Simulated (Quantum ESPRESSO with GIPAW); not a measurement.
# Solid-state NMR of Be3N2 by GIPAW

Aim: the magnetic shielding of every site in Be3N2.

Method: DFT, PBEsol, plane-wave PAW (pslibrary 1.0.0 recipes), scalar-relativistic, GIPAW; a patched development version of the program, in Quantum ESPRESSO with GIPAW 8.0dev (patched build).

### 1. The structure

It takes space group R3m (No. 160, trigonal). The conventional cell has a = 2.840 Å, b = 2.840 Å, c = 14.599 Å, α = 90.00°, β = 90.00°, γ = 120.00°. Nearest to N lie 6 Be at 1.78 to 1.84 Å. N has 5 Be at 1.65 to 1.68 Å nearest. Nearest to Be lie 4 N at 1.68 to 1.78 Å. Nearest to Be lie 4 N at 1.66 to 1.84 Å. Be has 3 N at 1.65 Å nearest. Farther neighbours and most contacts between anions are not listed.

The cell is a computed entry of the Materials Project; it need not be the form that is stable at ambient conditions.

A relaxation of the atoms beforehand (Quantum ESPRESSO with GIPAW) moved none by more than 0.003 Å.

### 2. The SCF step

First the ground state. The response equations take the occupied wavefunctions as exact, so conv_thr is set much tighter than for an energy. No empty states are asked for: the response is solved without them. The mesh has a spacing of 0.29 Å⁻¹ at most. The PAW files were made with ld1.x from the pslibrary 1.0.0 recipes, with GIPAW reconstruction switched on.

Input file scf.in:

```
&control
  calculation = 'scf'
  prefix = 'x'
  outdir = './tmp/'
  pseudo_dir = './'
/
&system
  ibrav = 0
  nat = 5
  ntyp = 2
  ecutwfc = 55
  ecutrho = 340
  nbnd = 8
/
&electrons
  conv_thr = 1.0d-10
  mixing_beta = 0.7
  electron_maxstep = 100
/
ATOMIC_SPECIES
  N 14.007 N.pbesol-n-kjpaw_psl.1.0.0-gipaw.UPF
  Be 9.012 Be.pbesol-n-kjpaw_psl.1.0.0-gipaw.UPF
CELL_PARAMETERS angstrom
  1.41980506 0.81972483 4.86621566
  -1.41980506 0.81972483 4.86621566
  0.00000000 -1.63944966 4.86621566
ATOMIC_POSITIONS crystal
  N 0.70843078 0.70843078 0.70843078
  N 0.20414765 0.20414765 0.20414765
  Be 0.08890752 0.08890752 0.08890752
  Be 0.31756066 0.31756066 0.31756066
  Be 0.85905339 0.85905339 0.85905339
K_POINTS automatic
  9 9 9 0 0 0
```

Launch:

```bash
$ mpirun -np 4 pw.x -nk 4 -in scf.in > scf.out
```

Output:

```text
[...]
as large as its charge; the limit is 4.5
     Functions over the limit replaced by smooth ones with the moment of the charge, as mend_augmentation asks: 2
     This moves results (see INPUT_PW). Waves and levels in the save fit builds from 8.0dev_s219 on
     using ibrav=0 with symmetry is DISCOURAGED, use correct ibrav instead

     bravais-lattice index     =            0
     lattice parameter (alat)  =       9.7037  a.u.
     unit-cell volume          =     229.3169 (a.u.)^3
     number of atoms/cell      =            5
     number of atomic types    =            2
     number of electrons       =        16.00
     number of Kohn-Sham states=            8
     kinetic-energy cutoff     =      55.0000  Ry
     charge density cutoff     =     340.0000  Ry
     scf convergence threshold =      1.0E-10
     mixing beta               =       0.7000
     number of iterations used =            8  plain     mixing
     Exchange-correlation= SLA-PW-PSX-PSC
                           (   1   4  10   8   0   0   0)
[...]
N                 5.00    14.00700     N ( 1.00)
     Be                2.00     9.01200     Be( 1.00)

      6 Sym. Ops. (no inversion) found
[...]
number of k points=    85
[...]
Dense  grid:    24257 G-vectors     FFT dimensions: (  60,  60,  60)

     Smooth grid:    12637 G-vectors     FFT dimensions: (  45,  45,  45)

     Check: negative core charge=   -0.000003

     Initial potential from superposition of free atoms

     starting charge      15.9995, renormalised to      16.0000
     Starting wfcs are   20 randomized atomic wfcs

     Self-consistent Calculation

     iteration #  1     ecut=    55.00 Ry     beta= 0.70
     Davidson diagonalization with overlap
     ethr =  1.00E-02,  avg # of iterations =  1.1

     total energy              =     -75.55234397 Ry
     estimated scf accuracy    <       0.71723896 Ry

     iteration #  2     ecut=    55.00 Ry     beta= 0.70
     Davidson diagonalization with overlap
     ethr =  4.48E-03,  avg # of iterations =  4.3

     total energy              =     -75.85904860 Ry
     estimated scf accuracy    <       0.08111156 Ry

     iteration #  3     ecut=    55.00 Ry     beta= 0.70
     Davidson diagonalization with overlap
     ethr =  5.07E-04,  avg # of iterations =  6.4

     total energy              =     -75.89737300 Ry
     estimated scf accuracy    <       0.09163963 Ry

[...]
c_bands:  1 eigenvalues not converged
     c_bands:  5 eigenvalues not converged
     c_bands:  5 eigenvalues not converged
     c_bands:  4 eigenvalues not converged
     c_bands: 23 eigenvalues not converged on the other pools
[...]
total energy              =     -75.89745762 Ry
[...]
iteration # 32     ecut=    55.00 Ry     beta= 0.70
     Davidson diagonalization with overlap
     ethr =  1.99E-12,  avg # of iterations =  2.8

     total energy              =     -75.89745762 Ry
     estimated scf accuracy    <          2.0E-10 Ry

     iteration # 33     ecut=    55.00 Ry     beta= 0.70
     Davidson diagonalization with overlap
     ethr =  1.28E-12,  avg # of iterations =  4.2

     End of self-consistent calculation
     [one-electron energies left out]

!    total energy              =     -75.89745762 Ry
     total all-electron energy =      -306.731055 Ry
     estimated scf accuracy    <          1.7E-11 Ry

     The total energy is the sum of the following terms:
     one-electron contribution =       2.26612599 Ry
     hartree contribution      =       9.48000243 Ry
     xc contribution           =     -16.61494734 Ry
     ewald contribution        =     -43.74670648 Ry
     one-center paw contrib.   =     -27.28193222 Ry

     convergence has been achieved in  33 iterations
[...]
JOB DONE.
```

Run time: 71 s. Hardware: 4 MPI ranks of Arm Neoverse V1, shared host; peak memory 0.35 GiB.

It converged in 33 cycles to an estimated accuracy of 2e-11 Ry, on 85 irreducible k-points.

### 3. GIPAW: job nmr

The job finds the current that a weak uniform field induces (applied as a long wave, q_gipaw) and the field that this current makes at each nucleus. On atoms with p or d valence electrons much of the paramagnetic part arises close to the nucleus, where the PAW partial waves rebuild the true states. pawproj makes the reconstruction use the PAW data sets' own projectors.

Input file nmr.in:

```
&inputgipaw
  job = 'nmr'
  prefix = 'x'
  tmp_dir = './tmp/'
  restart_mode = 'from_scratch'
  verbosity = 'low'
  q_gipaw = 0.01
  spline_ps = .true.
  conv_threshold = 1.0d-11
  use_nmr_macroscopic_shape = .false.
  pawproj(1) = .true.
  pawproj(2) = .true.
/
```

Launch:

```bash
$ mpirun -np 4 gipaw.x -in nmr.in > nmr.out
```

Output:

```text
[banner, memory and clock lines left out]
[a note of our patched build left out]

     Parallelizing q-star over 1 images

     IMPORTANT: XC functional enforced from input :
     Exchange-correlation= PBESOL
                           (   1   4  10   8   0   0   0)
     Any further DFT definition will be discarded
     Please, verify this is what you really want

     In N.pbesol-n-kjpaw_psl.1.0.0-gipaw.UPF the largest augmentation function (projectors 1 and 4, L = 1) is 9.4 times
     as large as its charge; the limit is 4.5
     Functions over the limit replaced by smooth ones with the moment of the charge, as in the saved run: 2

     Check: negative core charge=   -0.000003
[...]
WARNING: some symmetry operations do not permute x, y and z, so the susceptibility and the shape term are
     wrong: all shieldings move alike (in wurtzite BN nosym gave 13 and 6 ppm more at 3 and 6 points an axis).
     Run pw.x with nosym, and raise the mesh until the susceptibility stays

     alpha_pv=     32.8776 eV

     spline_ps is .false., expect some extrapolation errors

     q-space interpolation up to    66.00 Rydberg

     GIPAW job: nmr
     NMR macroscopic correction: no
[...]
Computing the magnetic susceptibility     isolve=0    ethr=  0.1000E-10
     Starting from scratch
     k-point #    1 of    85      pool #  1    cpu time:       0.5
[...]
End of magnetic susceptibility calculation

     f-sum rule (1st term):
           -15.6892         -0.0000         -0.0000
             0.0000        -15.6892         -0.0000
            -0.0000          0.0000        -15.6903

     f-sum rule (2nd term):
            -0.2439         -0.0000          0.0000
             0.0000         -0.2439          0.0000
            -0.0000         -0.0000         -0.2402

     f-sum rule (should be   -15.9299):
           -15.9331         -0.0000         -0.0000
             0.0000        -15.9331         -0.0000
            -0.0000          0.0000        -15.9304

[... susceptibilities left out ...]
     Contributions to the NMR chemical shifts: -------------------------------

     Macroscopic shape contribution in ppm:                    0.00
             0.0000          0.0000          0.0000
             0.0000          0.0000          0.0000
             0.0000          0.0000          0.0000

     Core contribution in ppm:

     Atom  1  N   pos: (  0.000000  0.000000  2.014061)  core sigma:         235.22
     Atom  2  N   pos: (  0.000000  0.000000  0.580390)  core sigma:         235.22
     Atom  3  Be  pos: ( -0.000000 -0.000000  0.252763)  core sigma:         129.56
     Atom  4  Be  pos: ( -0.000000 -0.000000  0.902822)  core sigma:         129.56
     Atom  5  Be  pos: ( -0.000000 -0.000000  2.442280)  core sigma:         129.56

     Bare contribution in ppm:

     Atom  1  N   pos: (  0.000000  0.000000  2.014061)  bare sigma:          39.70
[...]
Atom  2  N   pos: (  0.000000  0.000000  0.580390)  bare sigma:          17.27
[...]
Atom  3  Be  pos: ( -0.000000 -0.000000  0.252763)  bare sigma:         -25.78
[...]
Atom  4  Be  pos: ( -0.000000 -0.000000  0.902822)  bare sigma:         -26.40
[...]
Atom  5  Be  pos: ( -0.000000 -0.000000  2.442280)  bare sigma:         -30.91
[...]
Diamagnetic contribution in ppm:

     Atom  1  N   pos: (  0.000000  0.000000  2.014061)  dia sigma:           6.81
[...]
Atom  2  N   pos: (  0.000000  0.000000  0.580390)  dia sigma:           7.21
[...]
Atom  3  Be  pos: ( -0.000000 -0.000000  0.252763)  dia sigma:           0.96
[...]
Atom  4  Be  pos: ( -0.000000 -0.000000  0.902822)  dia sigma:           0.91
[...]
Atom  5  Be  pos: ( -0.000000 -0.000000  2.442280)  dia sigma:           1.07
[...]
Paramagnetic contribution in ppm:

     Atom  1  N   pos: (  0.000000  0.000000  2.014061)  para sigma:         -25.00
[...]
Atom  2  N   pos: (  0.000000  0.000000  0.580390)  para sigma:         -58.56
[...]
Atom  3  Be  pos: ( -0.000000 -0.000000  0.252763)  para sigma:         -10.25
[...]
Atom  4  Be  pos: ( -0.000000 -0.000000  0.902822)  para sigma:         -10.72
[...]
Atom  5  Be  pos: ( -0.000000 -0.000000  2.442280)  para sigma:         -12.88
[...]
Paramagnetic US occ-occ contribution in ppm:

     Atom  1  N   pos: (  0.000000  0.000000  2.014061)  para_oo sigma:          -0.45
[...]
Atom  2  N   pos: (  0.000000  0.000000  0.580390)  para_oo sigma:          -1.13
[...]
Atom  3  Be  pos: ( -0.000000 -0.000000  0.252763)  para_oo sigma:          -0.05
[...]
Atom  4  Be  pos: ( -0.000000 -0.000000  0.902822)  para_oo sigma:          -0.05
[...]
Atom  5  Be  pos: ( -0.000000 -0.000000  2.442280)  para_oo sigma:          -0.05
[...]
Paramagnetic US L_R Q_R contribution in ppm:

     Atom  1  N   pos: (  0.000000  0.000000  2.014061)  para_lq sigma:         -51.11
[...]
Atom  2  N   pos: (  0.000000  0.000000  0.580390)  para_lq sigma:         -50.62
[...]
Atom  3  Be  pos: ( -0.000000 -0.000000  0.252763)  para_lq sigma:          -3.19
[...]
Atom  4  Be  pos: ( -0.000000 -0.000000  0.902822)  para_lq sigma:          -2.94
[...]
Atom  5  Be  pos: ( -0.000000 -0.000000  2.442280)  para_lq sigma:          -3.40
[...]
Total NMR chemical shifts in ppm: ---------------------------------------
     (adopting the Simpson convention for anisotropy and asymmetry)-----------

     Atom  1  N   pos: (  0.000000  0.000000  2.014061)  Total sigma:         205.17
           199.4966         -0.0000         -0.0000
             0.0000        199.4966          0.0000
             0.0000          0.0000        216.5130

     N       1    anisotropy:     17.02    eta:    0.0000
[...]
Atom  2  N   pos: (  0.000000  0.000000  0.580390)  Total sigma:         149.39
           124.7852          0.0000          0.0000
            -0.0000        124.7852          0.0000
             0.0000          0.0000        198.5929

     N       2    anisotropy:     73.81    eta:    0.0000
[...]
Atom  3  Be  pos: ( -0.000000 -0.000000  0.252763)  Total sigma:          91.25
            89.6870         -0.0000         -0.0000
             0.0000         89.6870          0.0000
             0.0000          0.0000         94.3801

     Be      3    anisotropy:      4.69    eta:    0.0000
[...]
Atom  4  Be  pos: ( -0.000000 -0.000000  0.902822)  Total sigma:          90.37
            85.8764          0.0000         -0.0000
             0.0000         85.8764          0.0000
             0.0000          0.0000         99.3642

     Be      4    anisotropy:     13.49    eta:    0.0000
[...]
Atom  5  Be  pos: ( -0.000000 -0.000000  2.442280)  Total sigma:          83.39
            85.9439          0.0000          0.0000
            -0.0000         85.9439          0.0000
             0.0000          0.0000         78.2886

     Be      5    anisotropy:     -7.66    eta:    0.0000
[...]
```

Elapsed: 6.3 min, on 4 MPI ranks; peak memory 0.32 GiB.

The f-sum rule is met to 0.0032 of 15.9 (0.02 %). Converged shieldings require that this miss be small, but a small miss does not prove them. gipaw.x warns that with these symmetry operations the susceptibility and the shape term are unreliable; the other terms are not touched. This build smooths some augmentation functions of the files as it reads them, which, it says, moves results; by how much was not measured here.

From the symmetric part of each tensor, with principal values σ11 ≤ σ22 ≤ σ33: σ_iso is their mean, the span is σ33 − σ11 and the skew 3(σ_iso − σ22)/span. (gipaw.x prints an anisotropy in another convention.)

```tsv
site	atom no.	atoms in cell	σ_iso (ppm)	span (ppm)	skew
N(1)	1	1	205.2	17.0	1.00
N(2)	2	1	149.4	73.8	1.00
Be(1)	3	1	91.25	4.69	1.00
Be(2)	4	1	90.37	13.49	1.00
Be(3)	5	1	83.39	7.66	-1.00
```

The macroscopic shape term is switched off. For a spherical sample the valence susceptibility of this run would add about 9 ppm to every site, a rough estimate, since the susceptibility converges slowly and lacks part of the PAW terms, above all in hexagonal and trigonal cells. Differences within the crystal don't depend on it, but shieldings of different compounds can't be compared to better than a few ppm without it.

An axis of order three or more runs through N(1), N(2), Be(1), Be(2) and Be(3), so two principal values coincide and the skew is ±1. In this run the largest span is that of N(2) (site symmetry 3m), with principal values 124.8, 124.8 and 198.6 ppm.

How the isotropic values are made up (ppm). The core part is that of the free atom's core; bare is the current of the smooth valence states; the last two are what the PAW spheres add to the diamagnetic and the paramagnetic current:

```tsv
site	core	bare	reconstruction, dia	reconstruction, para
N(1)	235.2	39.7	6.8	-76.6
N(2)	235.2	17.3	7.2	-110.3
Be(1)	129.6	-25.8	1.0	-13.5
Be(2)	129.6	-26.4	0.9	-13.7
Be(3)	129.6	-30.9	1.1	-16.3
```

9Be also has a quadrupolar coupling here. It is not given: on PAW files the efg job of this gipaw.x leaves out the augmentation charge of neighbouring atoms and can miss by tens of per cent.

### 4. NMR parameters by site

Covalently bonded atoms count as neighbours within 1.18 times the sum of their radii. Otherwise a cation's neighbours lie within 1.2 times its shortest bond (1.3 for large cations, each anion's radius taken off where they differ), and an anion's are the cations that count it.

```tsv
site	atom no.	atoms in cell	surroundings	bonds (Å)	σ_iso (ppm)
N(1)	1	1	bound to Be6	1.78 to 1.84	205.2
N(2)	2	1	bound to Be5	1.65 to 1.68	149.4
Be(1)	3	1	BeN4	1.68 to 1.78	91.25
Be(2)	4	1	BeN4	1.66 to 1.84	90.37
Be(3)	5	1	BeN3	1.648	83.39
```

By surroundings the N shieldings are 5-coordinate: 149.4; 6-coordinate: 205.2 ppm. By surroundings the Be shieldings are 3-coordinate: 83.39; 4-coordinate: 90.37 to 91.25 ppm.

Simulated spectrum: 15N MAS at 10 kHz, 16.4 T (70.8 MHz), lines broadened by 1 ppm; the axis counts ppm from the isotropic position of N(1), as −Δσ; rigid lattice, with dipolar and J couplings left out. Its lines over 1.5 % of the strongest:

```tsv
offset (ppm)	area
55.8	0.98
0.0	1.00
```

At this broadening the 2 isotropic lines are resolved.

### 5. Summary of results

```yaml
15n_shielding_without_shape_term: 149.4, 205.2 ppm
9be_shielding_without_shape_term: 83.39, 90.37, 91.25 ppm
```

What this shows: 15N has 2 sites, in the ratio 1:1: N(2) (bound to Be5) at a shielding of 149.4 and N(1) (bound to Be6) at a shielding of 205.2 ppm, shape term left out. A shift needs a reference, δ = σ_ref − σ, fixed on measured compounds; for 15N of this kind at this level too few were at hand, or they scattered too widely about a line, so none is given. No sound run at another cutoff or mesh is at hand, so convergence rests on the f-sum rule and on experience with these files. This build of gipaw.x prints that it is not audited and that its numbers are no references by themselves. It also reports spline_ps as false although the input sets it; why was not traced. pw.x warned of eigenvalues not converged in some cycles of 4 ground-state runs, which then met the threshold.

[Banner, clock, file and message-heading lines were taken out of the pw.x and gipaw.x logs.]

[Logs are printed without paths, hosts, clocks, repeated set-up lines and the standing remarks that a program may print on its own settings, such as how far it seeks lower states.]

[Hosts, paths, dates, database ids (printed as entryN), source tags and the programs' standing remarks are cut or masked in the printed files.]

[Where no reference line passes its bar on scatter, no shift is given, so a measured shift of this compound may stand uncompared.]
